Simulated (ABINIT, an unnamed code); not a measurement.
## MoSe2 (P6_3/mmc): G0W0 on several meshes in ABINIT

How does the mesh move the gap of MoSe2 (P6_3/mmc)?

Method: PBE and many-body steps on it, plane waves, in ABINIT 10.8.3.

The database entry behind the starting cell has ideal inner coordinates that were not refined, so it need not match the best structure at ambient conditions.

### Step 1. Starting point

The structure is hexagonal, space group P6_3/mmc (No. 194). The conventional cell has a = 3.288 Å, b = 3.288 Å, c = 12.900 Å, α = 90.00°, β = 90.00°, γ = 120.00°. Mo has 6 Se at 2.49 Å nearest. Nearest to Se lie 3 Mo at 2.49 Å. Farther neighbours and most contacts between anions are not listed.

The cell and positions come from the Crystallography Open Database and are kept as given unless a step says otherwise.

### Step 2. Empty states on the mesh, 3×3×1 mesh, 299 bands

This step: ABINIT 10.8.3; DFT, PBE, plane waves, norm-conserving pseudopotentials.

The sums over transitions need many empty states on a uniform mesh; this step solves for them.

Input file run.abi:

```
acell 3*1.0 Angstrom
rprim 
  3.287999999975 0.000000000006 0.000000000000
  -1.643999999993 2.847491527619 0.000000000000
  0.000000000000 0.000000000000 12.900000000000
ntypat 2
znucl 42 34
natom 6
typat 1 1 2 2 2 2
xred 
  0.333333333333 0.666666666667 0.250000000000
  0.666666666667 0.333333333333 0.750000000000
  0.333333333333 0.666666666667 0.625000000000
  0.666666666667 0.333333333333 0.125000000000
  0.333333333333 0.666666666667 0.875000000000
  0.666666666667 0.333333333333 0.375000000000
pp_dirpath "pseudos"
pseudos "Mo.upf, Se.upf"
ecut 48
ngkpt 3 3 1
nshiftk 1
shiftk 0 0 0
kptopt 1
chksymbreak 0
iscf -2
irdden 1
istwfk *1
nband 299
nbdbuf 26
tolwfr 1e-09
nstep 60
prtvol 0
indata_prefix "in"
outdata_prefix "out"
tmpdata_prefix "tmp"
```

Command:

```
$ OMP_NUM_THREADS=1 mpirun -n 3 abinit run.abi > log
```

Numbers of over 12 decimals in the logs are rounded to 6 here.

What it wrote:

```text
.Version 10.8.3 of ABINIT. v10.8.2 released Aug 2026.

 Symmetries : space group P6_3/m m c (#194); Bravais hP (primitive hexag.)
[... echo of the input left out ...]
== DATASET  1 ==================================================================
-   mpi_nproc: 3, omp_nthreads: 1 (-1 if OMP is not activated)

--- !DatasetInfo
iteration_state: {dtset: 1, }
dimensions: {natom: 6, nkpt: 3, mband: 299, nsppol: 1, nspinor: 1, nspden: 1, mpw: 12966, }
cutoff_energies: {ecut:  48.0, pawecutdg:  -1.0, }
[...]
3.05247    3.05633    3.05633    3.06458    3.06458    3.07495    3.09185    3.09673
   3.09673    3.10367    3.14294    3.16540    3.16571    3.17838    3.19591    3.19713
   3.20187    3.20879    3.21305
 prteigrs : prtvol=0 or 1, do not print more k-points.

== END DATASET(S) ==============================================================
================================================================================

 -outvars: echo values of variables after computation  --------
            nband         299
             nkpt           3
          spgroup         194
 [... the other variables as echoed above ...]

 Calculation completed.
```

Run time: 3.9 min. Hardware: 3 MPI ranks of Arm Neoverse V1, shared host; peak memory 0.5 GiB.

This step gave:

```yaml
gap: 0.8933 eV
k_of_the_valence_top: 0, 0, 0
k_of_the_conduction_bottom: 0.3333, 0.3333, 0
least_direct_gap: 1.376 eV
k_points_computed: 3
lowest_point_of_the_top_converged_band_above_the_valence_top: 71.0868 eV
```

On this mesh the gap is 0.893 eV.

The density comes from a self-consistent run that is not shown.

### Step 3. Screening, 3×3×1 mesh, 148 bands, screening to 114.3 eV

The RPA dielectric matrix is built and inverted for each q.

This step: RPA screening on PBE, plane waves, norm-conserving pseudopotentials.

Edit run.abi of step 2 so:

```diff
@@ -24,10 +24,11 @@
 chksymbreak 0
-iscf -2
-irdden 1
 istwfk *1
-nband 299
-nbdbuf 26
-tolwfr 1e-09
-nstep 60
-prtvol 0
+occopt 1
+irdwfk 1
+optdriver 3
+nband 148
+ecuteps 4.2
+inclvkb 2
+awtr 1
+symchi 1
 indata_prefix "in"
```

Command:

```
$ OMP_NUM_THREADS=1 mpirun -n 4 abinit run.abi > log
```

What it wrote:

```text
.Version 10.8.3 of ABINIT. v10.8.2 released Aug 2026.

 Symmetries : space group P6_3/m m c (#194); Bravais hP (primitive hexag.)
[... echo of the input left out ...]
== DATASET  1 ==================================================================
-   mpi_nproc: 4, omp_nthreads: 1 (-1 if OMP is not activated)

--- !DatasetInfo
iteration_state: {dtset: 1, }
dimensions: {natom: 6, nkpt: 3, mband: 148, nsppol: 1, nspinor: 1, nspden: 1, mpw: 12966, }
cutoff_energies: {ecut:  48.0, pawecutdg:  -1.0, }
electrons: {nelect:   1.24000000E+02, charge:   0.00000000E+00, occopt:   1.00000000E+00, tsmear:   1.00000000E-02, }

 SCREENING: Calculation of the susceptibility and dielectric matrices

 Based on a program developped by R.W. Godby, V. Olevano, G. Onida, and L. Reining.
 Incorporated in ABINIT by V. Olevano, G.-M. Rignanese, and M. Torrent.
.Using double precision arithmetic ; gwpc =  8

[... cell and pseudopotentials left out ...]
--------------------------------------------------------------------------------

 ==== K-mesh for the wavefunctions ====
 Number of points in the irreducible wedge :     3
[... list of points left out ...]
 Together with 24 symmetry operations and time-reversal symmetry
 yields     9 points in the full Brillouin Zone.

 ==== Q-mesh for the screening function ====
 Number of points in the irreducible wedge :     3
[... list of points left out ...]
 Together with 24 symmetry operations and time-reversal symmetry
 yields     9 points in the full Brillouin Zone.

 setmesh: FFT mesh size selected  =    24x   24x  100
          total number of points  =        57600

 vcoul_init : cutoff-mode = AUXILIARY_FUNCTION
 q-points for optical limit:   1
     1)      0.000010    0.000020    0.000030

- screening: taking advantage of time-reversal symmetry
- Maximum band index for partially occupied states nbvw = 62
- Remaining bands to be divided among processors   nbcw = 86
- Number of bands treated by each node ~21

 Number of electrons calculated from density =  124.0000; Expected =  124.0000
 average of density, n =  0.152139
 r_s =    1.1620
 omega_plasma =   37.6250 [eV]

 calculating chi0 at frequencies [eV] :
  1    0.000000E+00    0.000000E+00
  2    0.000000E+00    3.762497E+01

--------------------------------------------------------------------------------
  q-point number  1        q = ( 0.000000, 0.000000, 0.000000) [r.l.u.]
--------------------------------------------------------------------------------
[... chi0 elements left out ...]
 For q-point:  0.000010 0.000020 0.000030
  dielectric constant =  18.6494
  dielectric constant without local fields =  21.0088

  Average fulfillment of the sum rule on Im[epsilon] for q-point    1 :     35.21  [%]
[... wings left out ...]
  q-point number  2        q = ( 0.333333, 0.000000, 0.000000) [r.l.u.]
--------------------------------------------------------------------------------
[... chi0 elements left out ...]
  Average fulfillment of the sum rule on Im[epsilon] for q-point    2 :     33.03  [%]

 [... 1 further q-points ...]
```

Run time: 72 s. Hardware: 4 MPI ranks; peak memory 1.8 GiB.

This step gave:

```
ε∞ with local fields, on this mesh, along the program's q direction : 18.65
the same without local fields                                       : 21.01
plasma frequency                                                    : 37.62 eV
plane waves in the screening matrix                                 : 329
```

Local fields lower ε∞ by 11 %. On a Γ-centred mesh this coarse the value itself is usually too large, while a short band sum pulls it down.

### Step 4. 3×3×1

The self-energy is evaluated for the states that the input lists, and the levels follow from it, in one-shot runs by the linearised quasiparticle equation.

This step: G0W0 on PBE, plane waves, norm-conserving pseudopotentials.

Edit run.abi of step 3 so:

```diff
@@ -27,8 +27,17 @@
 irdwfk 1
-optdriver 3
+optdriver 4
 nband 148
+gwcalctyp 0
+ecutsigx 48
+symsigma 1
+nkptgw 2
+kptgw 
+  0.0000000000 0.0000000000 0.0000000000
+  0.3333333333 0.3333333333 0.0000000000
+bdgw 
+  61 64
+  61 64
 ecuteps 4.2
-inclvkb 2
-awtr 1
-symchi 1
+irdscr 1
+ppmodel 1
 indata_prefix "in"
```

What it wrote:

```text
.Version 10.8.3 of ABINIT. v10.8.2 released Aug 2026.

 Symmetries : space group P6_3/m m c (#194); Bravais hP (primitive hexag.)
[... echo of the input left out ...]
== DATASET  1 ==================================================================
-   mpi_nproc: 4, omp_nthreads: 1 (-1 if OMP is not activated)

--- !DatasetInfo
iteration_state: {dtset: 1, }
dimensions: {natom: 6, nkpt: 3, mband: 148, nsppol: 1, nspinor: 1, nspden: 1, mpw: 12966, }
cutoff_energies: {ecut:  48.0, pawecutdg:  -1.0, }
electrons: {nelect:   1.24000000E+02, charge:   0.00000000E+00, occopt:   1.00000000E+00, tsmear:   1.00000000E-02, }

 SIGMA: Calculation of the GW corrections

 Based on a program developped by R.W. Godby, V. Olevano, G. Onida, and L. Reining.
 Incorporated in ABINIT by V. Olevano, G.-M. Rignanese, and M. Torrent.
.Using double precision arithmetic ; gwpc =  8

[... cell and pseudopotentials left out ...]
--------------------------------------------------------------------------------

 ==== K-mesh for the wavefunctions ====
 Number of points in the irreducible wedge :     3
[... list of points left out ...]
 Together with 24 symmetry operations and time-reversal symmetry
 yields     9 points in the full Brillouin Zone.

 ==== Q-mesh for screening function ====
 Number of points in the irreducible wedge :     3
[... list of points left out ...]
 Together with 24 symmetry operations and time-reversal symmetry
 yields     9 points in the full Brillouin Zone.

 vcoul_init : cutoff-mode = AUXILIARY_FUNCTION
 q-points for optical limit:   1
     1)      0.000010    0.000020    0.000030
 setmesh: FFT mesh size selected  =    36x   36x  160
          total number of points  =       207360

 Number of electrons calculated from density =  124.0000; Expected =  124.0000
 average of density, n =  0.152139
 r_s =    1.1620
 omega_plasma =   37.6250 [eV]

 === KS Band Gaps ===
  >>>> For spin  1
   Minimum direct gap =   1.3759 [eV], located at k-point      :   0.3333  0.3333  0.0000
   Fundamental gap    =   0.8933 [eV], Top of valence bands at :   0.0000  0.0000  0.0000
                                       Bottom of conduction at :   0.3333  0.3333  0.0000
 SIGMA fundamental parameters:
 PLASMON POLE MODEL  1
 number of plane-waves for SigmaX                12965
 number of plane-waves for SigmaC and W            329
 number of plane-waves for wavefunctions         12965
 number of bands                                   148
 number of independent spin polarizations            1
 number of spinorial components                      1
 number of k-points in IBZ                           3
 number of q-points in IBZ                           3
 number of symmetry operations                      24
 number of k-points in BZ                            9
 number of q-points in BZ                            9
 number of frequencies for dSigma/dE                 9
 frequency step for dSigma/dE [eV]                0.25
 number of omega for Sigma on real axis              0
 max omega for Sigma on real axis  [eV]           0.00
 zcut for avoiding poles [eV]                     0.10

 EPSILON^-1 parameters (SCR file):
 dimension of the eps^-1 matrix on file            329
 dimension of the eps^-1 matrix used               329
 number of plane-waves for wavefunctions         12965
 number of bands                                   148
 number of q-points in IBZ                           3
 number of frequencies                               2
 number of real frequencies                          1
 number of imag frequencies                          1

 matrix elements of self-energy operator (all in [eV])

 Perturbative Calculation

--- !SelfEnergy_ee
iteration_state: {dtset: 1, }
kpoint     : [   0.000,    0.000,    0.000, ]
spin       : 1
KS_gap     :    2.414
QP_gap     :    2.901
Delta_QP_KS:    0.487
data: !SigmaeeData |
     Band     E0 <VxcDFT>   SigX SigC(E0)      Z dSigC/dE  Sig(E)    E-E0       E
       61   8.363 -14.845 -17.268   2.511   0.801  -0.248 -14.774   0.070   8.434
       62   9.239 -16.940 -17.760   1.441   0.785  -0.274 -16.453   0.487   9.726
       63  11.653 -16.438 -11.846  -3.369   0.796  -0.257 -15.465   0.974  12.627
       64  11.653 -16.438 -11.846  -3.369   0.796  -0.257 -15.465   0.974  12.627

--- !SelfEnergy_ee
iteration_state: {dtset: 1, }
kpoint     : [   0.333,    0.333,    0.000, ]
spin       : 1
KS_gap     :    1.376
QP_gap     :    1.958
Delta_QP_KS:    0.583
data: !SigmaeeData |
     Band     E0 <VxcDFT>   SigX SigC(E0)      Z dSigC/dE  Sig(E)    E-E0       E
       61   8.583 -16.294 -17.494   1.742   0.785  -0.273 -15.868   0.426   9.009
       62   8.756 -16.800 -17.932   1.752   0.785  -0.274 -16.314   0.486   9.242
       63  10.132 -17.558 -12.754  -3.438   0.782  -0.279 -16.490   1.068  11.201
       64  10.132 -17.558 -12.754  -3.438   0.782  -0.279 -16.490   1.068  11.201

== END DATASET(S) ==============================================================
================================================================================

 -outvars: echo values of variables after computation  --------
           etotal      0.0000000000E+00
            nband         148
             nkpt           3
          spgroup         194
 [... the other variables as echoed above ...]

 Calculation completed.
```

The job ended after 14 s (4 MPI ranks; peak memory 1.5 GiB).

Numbers from this step:

```
G0W0 gap on the points computed              : 1.475 eV
starting gap on the mesh                     : 0.8933 eV
k of the valence top                         : 0, 0, 0
k of the conduction bottom                   : 0.3333, 0.3333, 0
Z at the valence top                         : 0.785
Z at the conduction bottom                   : 0.782
least direct G0W0 gap on the computed points : 1.959 eV
```

The gap on the mesh goes from 0.89 eV to 1.47 eV, a correction of +0.58 eV.

### Step 5. Empty states on the mesh, 6×6×2 mesh, 162 bands

This step: DFT, PBE, plane waves, norm-conserving pseudopotentials.

Edit run.abi of step 4 so:

```diff
@@ -19,3 +19,3 @@
 ecut 48
-ngkpt 3 3 1
+ngkpt 6 6 2
 nshiftk 1
@@ -24,20 +24,10 @@
 chksymbreak 0
+iscf -2
+irdden 1
 istwfk *1
-occopt 1
-irdwfk 1
-optdriver 4
-nband 148
-gwcalctyp 0
-ecutsigx 48
-symsigma 1
-nkptgw 2
-kptgw 
-  0.0000000000 0.0000000000 0.0000000000
-  0.3333333333 0.3333333333 0.0000000000
-bdgw 
-  61 64
-  61 64
-ecuteps 4.2
-irdscr 1
-ppmodel 1
+nband 162
+nbdbuf 14
+tolwfr 1e-09
+nstep 60
+prtvol 0
 indata_prefix "in"
```

What it wrote:

```text
.Version 10.8.3 of ABINIT. v10.8.2 released Aug 2026.

 Symmetries : space group P6_3/m m c (#194); Bravais hP (primitive hexag.)
[... echo of the input left out ...]
== DATASET  1 ==================================================================
-   mpi_nproc: 4, omp_nthreads: 1 (-1 if OMP is not activated)

--- !DatasetInfo
iteration_state: {dtset: 1, }
dimensions: {natom: 6, nkpt: 14, mband: 162, nsppol: 1, nspinor: 1, nspden: 1, mpw: 12975, }
cutoff_energies: {ecut:  48.0, pawecutdg:  -1.0, }
[...]
1.80977    1.83347    1.84159    1.84159    1.84470    1.84581    1.84802    1.85604
   1.86800    1.86801    1.90211    1.90927    1.90930    1.92008    1.92017    1.92835
   1.92880    1.95294
 prteigrs : prtvol=0 or 1, do not print more k-points.

== END DATASET(S) ==============================================================
================================================================================

 -outvars: echo values of variables after computation  --------
            nband         162
             nkpt          14
          spgroup         194
 [... the other variables as echoed above ...]

 Calculation completed.
```

It took 5.9 min on 4 MPI ranks; peak memory 0.9 GiB; 24 min of CPU time.

This step gave:

| Property | Result |
| --- | --- |
| gap | 0.8933 eV |
| k of the valence top | 0, 0, 0 |
| k of the conduction bottom | 0.3333, 0.3333, 0 |
| least direct gap | 1.376 eV |
| k points computed | 14 |
| lowest point of the top converged band, above the valence top | 36.73 eV |

On this mesh the gap is 0.893 eV.

(Part 1 of 2 ends here.)

[Paths, hosts, dates, memory and timing lines, banners, echoed tables and standing remarks are left out of the program output.]

[Logs are printed without paths, hosts, clocks, repeated set-up lines and the standing remarks that a program may print on its own settings, such as how far it seeks lower states.]

[Runs of the session that timed out or met a known fault of the program may be left out.]

[Hosts, paths, dates, database ids (printed as entryN), source tags and the programs' standing remarks are cut or masked in the printed files.]

[G0W0 gaps are taken among the corrected bands and points alone; a level outside them can change the order at an edge.]

[Where the unnamed code stands beside ABINIT at settings called matched, ABINIT's density can come from a denser mesh and the files from another edition; pairs whose starting gaps differed by over 0.03 eV were left out, so agreement reads better than it is.]
